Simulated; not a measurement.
# Calculated records

```
Ti3AlN (Pm-3m): from the cell to its phonons
1.0
     4.08511    0.00000    0.00000
     0.00000    4.08511    0.00000
     0.00000    0.00000    4.08511
Ti Al N
3 1 1
Direct
  0.50000 0.00000 0.50000
  0.50000 0.50000 0.00000
  0.00000 0.50000 0.50000
  0.00000 0.00000 0.00000
  0.50000 0.50000 0.50000
# method: DFT PBEsol, scalar-relativistic, plane waves, PAW; PAW set soft_1
# program: unnamed code
# settings of one run: cutoff 420 eV, 12×12×12 k-mesh, 4×4×4 q-mesh, Methfessel-Paxton occupations, smearing width 0.2 eV, PAW set soft 1
# cost: 4 runs, 48 min in all on 4 threads of Arm Neoverse V1, shared host (the runs of this entry)
# notes: The program’s warnings: vibrations at or below zero. With no gap, or one that is small against the smearing, the frequencies hang on the k mesh and the smearing, most of all near Kohn anomalies. The PAW files were made for PBE and serve the other functionals too. These are harmonic frequencies at zero temperature: anharmonic shifts, linewidths and thermal expansion are left out.
# space group after relaxation (within 0.01 Å): Pm-3m
# volume per atom: 13.6 Å³
# electronic character: no gap on this mesh
# highest optical mode at the zone centre (no LO-TO term): 657 cm⁻¹
# lowest optical zone-centre mode: 158 cm⁻¹
# lowest mode on the q mesh (acoustic modes at Γ apart): -108 cm⁻¹
# highest frequency on the path or at a solved wavevector: 659 cm⁻¹
# imaginary modes on the 4×4×4 q mesh: yes
```

[Logs are printed without paths, hosts, clocks, repeated set-up lines and the standing remarks that a program may print on its own settings, such as how far it seeks lower states.]

[Hosts, paths, dates, database ids (printed as entryN), source tags and the programs' standing remarks are cut or masked in the printed files.]
